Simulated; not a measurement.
## SiC (P6_3mc): B_Si, q = −1

How does the lattice of SiC (P6_3mc) respond to B_Si at charge −1, and which states lie at the filling edge? The model is a cell of 108 host atoms with 1 Si taken out and 1 B put in.

Main program and level: unnamed code; plane-wave PAW DFT, r2SCAN; relaxation and single points of a defect supercell at fixed charge in a uniform background.

## (1) Starting point

The cell holds 108 atoms: 53 Si, 54 C and 1 B. Its edges and angles: a = 9.236 Å, b = 9.236 Å, c = 15.108 Å, α = 90.0°, β = 90.0°, γ = 120.0°. It derives from SiC (space group P6_3mc). Nearest the centre at fractional (0.667, 0.667, 0.500): B101 at 0.00 Å, C71 at 1.89 Å, C107 at 1.89 Å, C59 at 1.89 Å, C104 at 1.89 Å, Si77 at 3.08 Å, Si53 at 3.08 Å, Si5 at 3.08 Å. The cell carries charge −1.

Screening for the image-charge correction: ε∞ = (7.09, 7.09, 7.35), ε0 = (10.43, 10.43, 10.95), computed on the host (DFPT, PBEsol, on the r2SCAN cell), and a cell off the functional's own equilibrium shifts the ionic part.

The cell's shortest repeat is 9.2 Å.

## (2) Relaxing the atoms, r2SCAN

Random displacements of about 0.05 Å break the site symmetry at the start, so that the relaxation can reach a distorted minimum if there is one. Forces are taken at one point at (¼, ¼, ¼). The cell holds 1 electron more than the neutral one, with a uniform background that keeps it neutral on the whole.

File qm1.relax/input.yaml:

```yaml
crystal:
  lattice:
    - [3.07866498, 0.0, 0.0]
    - [-1.53933249, 2.66620208, 0.0]
    - [0.0, 0.0, 15.1078644]
  atoms:
    - { symbol: Si, position: [0.33333333, 0.66666667, 0.8329854] }
    - { symbol: Si, position: [0.66666667, 0.33333333, 0.3329854] }
    - { symbol: Si, position: [0.66666667, 0.33333333, 0.66650102] }
    - { symbol: Si, position: [0.33333333, 0.66666667, 0.16650102] }
    - { symbol: Si, position: [0.0, 0.0, 0.49972248] }
    - { symbol: Si, position: [0.0, 0.0, 0.99972248] }
    - { symbol: C, position: [0.0, 0.0, 0.87436694] }
    - { symbol: C, position: [0.0, 0.0, 0.37436694] }
    - { symbol: C, position: [0.33333333, 0.66666667, 0.70799668] }
    - { symbol: C, position: [0.66666667, 0.33333333, 0.20799668] }
    - { symbol: C, position: [0.66666667, 0.33333333, 0.54152848] }
    - { symbol: C, position: [0.33333333, 0.66666667, 0.04152848] }
  supercell: [3, 3, 1]
  defects: [{ substitution: { at: 100, symbol: B } }]
total_charge: -1
basis:
  ecutwfc: 500
  xc_grid: 2
hamiltonian:
  xc: r2scan
  pseudopotentials: { kind: paw, paw: { folder: soft_1 } }
kpoints:
  mp_grid: { grid: [1, 1, 1], shift: [0.25, 0.25, 0.25] }
scf:
  occupations: { method: fixed }
  max_iter: 100
output:
  forces: true
  charged_corrections:
    epsilon: [7.09, 7.09, 7.35]
    static_epsilon: [10.43, 10.43, 10.95]
relax:
  f_tol: 0.02
  max_steps: 80
  random_displacement: { amplitude: 0.05, seed: 1655 }
checkpoint:
  write: "../qm1.relax.run"
  compress: false
  write_wavefunctions: true
  write_every: 100000
```

Launch:

```sh
$ dft run input.yaml --threads 4 --pin off --max-ram 15073MiB --backend cpu --events-out ev --progress --plain --runs-dir out
```

Numbers of over 12 decimals in the logs are rounded to 6 here.

The program printed:

```text
[... repeated set-up lines and file paths are left out, and long positions are rounded to six places ...]
Engine: dft, aarch64-unknown-linux-gnu
Pseudopotentials: kind: paw
Pseudopotential: Si, paw, valence charge 4, recommended cutoff 500 eV (meta_gga), soft_1/Si.paw
Pseudopotential: C, paw, valence charge 4, recommended cutoff 500 eV (meta_gga), soft_1/C.paw
Pseudopotential: B, paw, valence charge 3, recommended cutoff 500 eV (meta_gga), soft_1/B.paw
Functional definition: r2SCAN
  parameter k0 = 0.174
  parameter k1 = 0.065
  parameter a1 = 4.9479
  exchange = r2scan_x(k0 = k0, k1 = k1, a1 = a1)
  correlation = r2scan_c
Crystal: 108 atoms, lattice volume = 1116.095 Å³
Basis set: ecut = 500 eV, 28399 PW (Γ), exchange–correlation on 144×144×240 points (8 copies of the dense FFT grid, shifted against one another)
Bands: 324, of which v1, the nominal top of the filled ones, is band 216 counted from 1 (215 counted from 0)
Symmetry: 1 space group operations
k-points: 1
Non-local potential: Si, projectors of the file, l = 0: 2, l = 1: 2, l = 2: 1
Non-local potential: C, projectors of the file, l = 0: 2, l = 1: 2, l = 2: 1
Non-local potential: B, projectors of the file, l = 0: 2, l = 1: 2, l = 2: 1
PAW form: soft (Blöchl's): semilocal exchange-correlation on the pseudo side does not see the compensation charge
PAW frozen core: Si, regenerated for the run's functional (the file was generated under x = pbe(κ = 0.804, μ = 0.219515), c = pbe(β = 0.066725))
PAW frozen core: C, regenerated for the run's functional (the file was generated under x = pbe(κ = 0.804, μ = 0.219515), c = pbe(β = 0.066725))
PAW frozen core: B, regenerated for the run's functional (the file was generated under x = pbe(κ = 0.804, μ = 0.219515), c = pbe(β = 0.066725))
PAW one-centre angular grid: Si, 302 points (default); XC on 160 Gauss nodes
PAW one-centre angular grid: C, 302 points (default); XC on 219 of its mesh's 2255 points in the sphere
PAW one-centre angular grid: B, 302 points (default); XC on 223 of its mesh's 2233 points in the sphere
Initial density: superposition of atomic densities (chi_scale 0.1, normalization cell, long waves kept (reshape's long-wave potential 0.07 eV rms))
Initial wavefunctions: pseudopotential atomic-orbital guess
Functional: x = r2scan, c = r2scan; τ floored in thin density (d = 2e-4 eV/Å³)
SCF iter   1: F=—  HF=-47693.772962 eV  |F-HF|=—  |Δ(HF+E_count)|=         —  Δρ=1.31e-1  dr2=2.35e2  dr2_τ=2.72e1  ethr=3.10e-3  ⟨swp⟩=5.0  Hψ=1111  notcnv=0  defer=104
preconditioner: auto → Resta (q_TF=auto, 2.329 Å⁻¹)  ε∞=3.9  [insulator: Δε(μ)=4.106 eV  Ē_g=13.654 eV  n_scr=244 (ndim 8)  ℏωp=23.1 eV  f_vac=0.000  ε∞_Penn≈3.9]
SCF iter   2: F=—  HF=-47635.717352 eV  |F-HF|=—  |Δ(HF+E_count)|=    5.81e1  Δρ=4.85e-2  dr2=2.44e1  dr2_τ=2.68e0  ethr=3.10e-3  ⟨swp⟩=3.0  Hψ=677  notcnv=0  defer=104
SCF iter   3: F=—  HF=-47637.319613 eV  |F-HF|=—  |Δ(HF+E_count)|=    1.60e0  Δρ=1.86e-2  dr2=2.55e0  dr2_τ=8.58e-2  ethr=3.10e-3  ⟨swp⟩=2.0  Hψ=424  notcnv=0  defer=105
SCF iter   4: F=—  HF=-47637.796375 eV  |F-HF|=—  |Δ(HF+E_count)|=   4.77e-1  Δρ=1.76e-3  dr2=2.52e-2  dr2_τ=3.49e-3  ethr=5.91e-4  ⟨swp⟩=3.0  Hψ=439  notcnv=0  defer=106
SCF iter   5: F=—  HF=-47637.799400 eV  |F-HF|=—  |Δ(HF+E_count)|=   3.02e-3  Δρ=4.95e-4  dr2=2.63e-3  dr2_τ=3.51e-4  ethr=5.84e-6  ⟨swp⟩=3.0  Hψ=432  notcnv=0  defer=106
SCF iter   6: F=—  HF=-47637.799350 eV  |F-HF|=—  |Δ(HF+E_count)|=   4.98e-5  Δρ=1.25e-4  dr2=2.00e-4  dr2_τ=1.97e-5  ethr=6.09e-7  ⟨swp⟩=2.0  Hψ=489  notcnv=0  defer=106
SCF iter   7: F=-47637.799375 eV  HF=-47637.799375 eV  |F-HF|=4.50e-7  |Δ(HF+E_count)|=   2.48e-5  Δρ=2.73e-5  dr2=7.60e-6  dr2_τ=4.06e-7  ethr=2.31e-9  ⟨swp⟩=3.0  Hψ=1139  notcnv=0
SCF 1 converged in 7 iterations: F = -47637.799375 eV  dr2 = 7.60e-6
  greatest PAW one-centre occupation: 0.669 electrons in one spin orbital (limit 2), on the C atom at site 11 (counted from 0), in its partial waves of l = 0
relax step   1: F+E_penalty+E_count = -47637.79937517 eV  Δ(F+E_penalty+E_count) = +0.000e0 eV  max|allowed force component| = 2.380e0 eV/Å  Δτ_max = 0.0000 Å  (7 SCF iters, dr2 threshold 1.00e-5 eV, accepted)
[... the SCF cycles and remarks between the steps are left out from here to the last step ...]
relax step   2: F+E_penalty+E_count = -47640.81131450 eV  Δ(F+E_penalty+E_count) = -3.012e0 eV  max|allowed force component| = 1.199e0 eV/Å  Δτ_max = 0.1255 Å  (6 SCF iters, dr2 threshold 1.00e-4 eV, accepted)
relax step   3: F+E_penalty+E_count = -47641.67763930 eV  Δ(F+E_penalty+E_count) = -8.663e-1 eV  max|allowed force component| = 1.066e-1 eV/Å  Δτ_max = 0.0527 Å  (5 SCF iters, dr2 threshold 8.99e-5 eV, accepted)
relax step   4: F+E_penalty+E_count = -47641.67861421 eV  Δ(F+E_penalty+E_count) = -9.749e-4 eV  max|allowed force component| = 1.397e-1 eV/Å  Δτ_max = 0.0126 Å  (5 SCF iters, dr2 threshold 7.10e-7 eV, accepted)
relax step   5: F+E_penalty+E_count = -47641.68233611 eV  Δ(F+E_penalty+E_count) = -3.722e-3 eV  max|allowed force component| = 2.710e-2 eV/Å  Δτ_max = 0.0093 Å  (5 SCF iters, dr2 threshold 1.22e-6 eV, accepted)
SCF iter   1: F=—  HF=-47641.682859 eV  |F-HF|=—  |Δ(HF+E_count)|=         —  Δρ=5.70e-5  dr2=3.57e-5  dr2_τ=3.34e-5  ethr=1.77e-7  ⟨swp⟩=4.0  Hψ=592  notcnv=0  defer=106
SCF iter   2: F=—  HF=-47641.682404 eV  |F-HF|=—  |Δ(HF+E_count)|=   4.55e-4  Δρ=3.23e-5  dr2=1.06e-5  dr2_τ=8.03e-8  ethr=8.27e-9  ⟨swp⟩=2.0  Hψ=451  notcnv=0  defer=106
SCF iter   3: F=—  HF=-47641.682403 eV  |F-HF|=—  |Δ(HF+E_count)|=   1.45e-6  Δρ=4.96e-6  dr2=1.96e-7  dr2_τ=1.88e-8  ethr=2.46e-9  ⟨swp⟩=2.0  Hψ=419  notcnv=0  defer=106
SCF iter   4: F=-47641.682403 eV  HF=-47641.682403 eV  |F-HF|=5.79e-9  |Δ(HF+E_count)|=   6.87e-8  Δρ=1.54e-6  dr2=1.94e-8  dr2_τ=7.52e-10  ethr=2.31e-11  ⟨swp⟩=4.0  Hψ=965  notcnv=0
SCF 6 converged in 4 iterations: F = -47641.682403 eV  dr2 = 1.94e-8
relax step   6: F+E_penalty+E_count = -47641.68240300 eV  Δ(F+E_penalty+E_count) = -6.689e-5 eV  max|allowed force component| = 9.580e-3 eV/Å  Δτ_max = 0.0013 Å  (4 SCF iters, accepted)
NSCF: frozen V_eff on 1 k-points
the band table was solved once a step of the walk had ended and its energy, with any forces and stress, was formed, with the checks that follow a solve (1770 applications of the Hamiltonian). They found nothing against the state; [...]
iter 1 solved again at ethr=4.50e-12 eV; its pass at ethr=3.10e-3 eV (dr2=1.94e-8 eV) is discarded
SCF iter   1: F=—  HF=-47641.682403 eV  |F-HF|=—  |Δ(HF+E_count)|=         —  Δρ=1.54e-6  dr2=1.94e-8  dr2_τ=7.51e-10  ethr=4.50e-12  ⟨swp⟩=1.0  Hψ=900  notcnv=0
SCF iter   2: F=-47641.682403 eV  HF=-47641.682403 eV  |F-HF|=3.24e-9  |Δ(HF+E_count)|=   5.06e-9  Δρ=9.05e-7  dr2=6.40e-9  dr2_τ=1.42e-10  ethr=4.50e-12  ⟨swp⟩=3.0  Hψ=668  notcnv=0
SCF 7 converged in 2 iterations: F = -47641.682403 eV  dr2 = 6.40e-9
NSCF: frozen V_eff on 1 k-points
the band table was solved once a step of the walk had ended and its energy, with any forces and stress, was formed, with the checks that follow a solve (1039 applications of the Hamiltonian). They found nothing against the state; [...]
SCF converged after 2 iterations
Free energy (F): -47641.682403 eV
Harris-Foulkes:  -47641.682403 eV  (|F-HF|=3.24e-9)
Internal energy: -47641.682403 eV  (E = F + TS)
E sigma→0 (E₀):  -47641.682403 eV
Fermi energy:    9.143416 eV
--- Per-component energies (eV) ---
  E_band       = 1341.520789
  E_kinetic    = 7210.786051
  E_local      = -5144.006906  (includes V_loc(G=0)·N_el)
  E_nonlocal   = 2366.969808
  E_hartree    = 1736.951761
  E_xc         = -5460.455103
  E_vxc        = -6357.658872  (∫ρ·V_xc dr)
  E_paw        = -33034.817123  (= ΣΔE_a)
  E_vpaw       = -504.779401  (= ΣTr[D̂ρ^β])
  E_aug_tail   = 0.000791  (compensation charges beyond the density's cutoff)
  E_vtau       = 296.305795  (kinetic-family band-sum trace: ∫τ·v_τ [+ j·A + Jᵃ·Aᵃ] dr)
  E_ewald      = -15311.704495
  E_core_change = -5.407186  (= ΣΔE_core)
  E_smearing   = -0.000000  (= −TS)
  E_closure    = -0.000000  (closes the sum)
  E_deformation_potential = -17.977837  (in the stress; not in F)
  Σ components = -47641.682403   (vs F -47641.682403, Δ=0.00e0)
--- Forces (eV/Å), atoms counted from 1 ---
  atom   1  Si     0.00075503     0.00027584    -0.00071945
  atom   2  Si    -0.00127566    -0.00043261    -0.00120069
  [... 2 atoms left out ...]
  atom   5  Si    -0.00097534    -0.00075379     0.00077972
  [... 47 atoms left out ...]
  atom  53  Si    -0.00004035    -0.00023471    -0.00025272
  [... 5 atoms left out ...]
  atom  59  C      0.00086332     0.00258435    -0.00023373
  [... 5 atoms left out ...]
  atom  65  Si    -0.00069345    -0.00061063    -0.00050908
  [... 5 atoms left out ...]
  atom  71  C      0.00959563    -0.00546705    -0.00312351
  [... 5 atoms left out ...]
  atom  77  Si     0.00000610     0.00213543     0.00005274
  [... 11 atoms left out ...]
  atom  89  Si    -0.00036886     0.00115936     0.00048750
  [... 11 atoms left out ...]
  atom 101  B     -0.00923261     0.00066338     0.00723267
  [... 2 atoms left out ...]
  atom 104  C      0.00057595     0.00039243    -0.00965831
  [... 2 atoms left out ...]
  atom 107  C      0.00207765     0.00154996    -0.00001303
  [... 1 atom left out ...]
  max |Σ_I F_I| component: 5.50e-2 eV/Å
--- Charged-cell corrections in eV (Makov–Payne, q = -1.000 e, ε = [10.430, 10.430, 10.950]) ---
  F (periodic)     = -47641.682403  (uncorrected; the corrections below are reported, never added to it)
  E_corr1          = +0.166523  (monopole, q²α_M/2ε̄L, of the cell on which ε is isotropic)
  F Makov-Payne    = -47641.515880  (F + E_corr1; no measured alignment; for a localised charge, not one spread in a band: unchecked)
  no potential alignment in this run, which stands beside a crystal: run the host's input off dft write-host-input, and read the two finished runs by dft place-levels (neither reads a slab, a wire or a sheet, whose cell leaves a vacuum)
--- Band table (eV) ---
  k-point 0: bands = ["-6.5319", "-6.2012", "-6.0567", "-6.0278", [... 316 left out ...] "17.9882", "18.0066", "18.0542", "18.0768"]
--- Relaxed structure (6 steps of the walk, 6 accepted, 0 SCFs on fresh bases) ---
  F+E_penalty+E_count = -47641.68240300 eV   max|allowed force component| = 9.580e-3 eV/Å
  atoms:
    - { symbol: Si, position: [0.111450, 0.221242, 0.832358] }
    - { symbol: Si, position: [0.221408, 0.111370, 0.333646] }
    [... 2 atoms left out ...]
    - { symbol: Si, position: [-0.004587, -0.004515, 0.499849] }
    [... 47 atoms left out ...]
    - { symbol: Si, position: [0.337307, 0.337375, 0.499860] }
    [... 5 atoms left out ...]
    - { symbol: C, position: [0.562260, 0.457796, 0.538693] }
    [... 5 atoms left out ...]
    - { symbol: Si, position: [0.337015, 0.666963, 0.499807] }
    [... 5 atoms left out ...]
    - { symbol: C, position: [0.561751, 0.771043, 0.538642] }
    [... 5 atoms left out ...]
    - { symbol: Si, position: [0.665819, -0.004236, 0.499800] }
    [... 11 atoms left out ...]
    - { symbol: Si, position: [0.666020, 0.337391, 0.499809] }
    [... 11 atoms left out ...]
    - { symbol: B, position: [0.665956, 0.666873, 0.499515] }
    [... 2 atoms left out ...]
    - { symbol: C, position: [0.665850, 0.666965, 0.382015] }
    [... 2 atoms left out ...]
    - { symbol: C, position: [0.874970, 0.770542, 0.538675] }
    [... 1 atom left out ...]
```

Elapsed: 2.5 min, on 4 threads of Arm Neoverse V2, shared host; peak memory 3 GiB; 9.5 min of CPU time.

The steps of the relaxation:

| step | energy less that of the first step (eV) | largest force component (eV/Å) |
| --- | --- | --- |
| 1 | 0.0000 | 2.3796 |
| 2 | -3.0119 | 1.1995 |
| 3 | -3.8783 | 0.1066 |
| 4 | -3.8792 | 0.1397 |
| 5 | -3.8830 | 0.0271 |
| 6 | -3.8830 | 0.0096 |

The atoms that moved most (Å, from the sites as typed, ahead of the random displacement, the mean shift of all atoms taken out):

| atom | dx | dy | dz | length |
| --- | --- | --- | --- | --- |
| C104 | -0.010 | 0.006 | 0.118 | 0.118 |
| C59 | -0.001 | 0.110 | -0.041 | 0.118 |
| C107 | -0.096 | -0.054 | -0.041 | 0.118 |
| C71 | 0.088 | -0.050 | -0.041 | 0.109 |
| Si50 | -0.006 | 0.035 | 0.044 | 0.057 |
| Si98 | -0.033 | -0.012 | 0.044 | 0.056 |
| Si99 | -0.019 | -0.012 | -0.050 | 0.054 |
| Si63 | 0.019 | -0.011 | -0.050 | 0.054 |

The largest force component ends at 0.0096 eV/Å, within the tolerance of 0.02 eV/Å. The energy fell by 3.88 eV, counted from the randomly displaced start.

Neighbours of B101 at the end:

| atom | distance (Å) |
| --- | --- |
| C71 | 1.768 |
| C107 | 1.773 |
| C59 | 1.774 |
| C104 | 1.775 |
| Si63 | 3.025 |
| Si62 | 3.027 |
| Si98 | 3.029 |
| Si50 | 3.029 |
| Si99 | 3.034 |
| Si51 | 3.034 |
| Si77 | 3.038 |
| Si65 | 3.039 |
| Si5 | 3.039 |
| Si53 | 3.039 |
| Si29 | 3.043 |
| Si89 | 3.043 |

(Part 1 of 2 ends here.)

[Logs are printed without paths, hosts, clocks, repeated set-up lines and the standing remarks that a program may print on its own settings, such as how far it seeks lower states.]

[Hosts, paths, dates, database ids (printed as entryN), source tags and the programs' standing remarks are cut or masked in the printed files.]

[A defect's name tells the site on which it was built; relaxed atoms can leave that site.]

[For some hosts the program warned that the k-mesh of the response run may be too coarse for force constants and the static dielectric constant; such warnings are not shown here.]
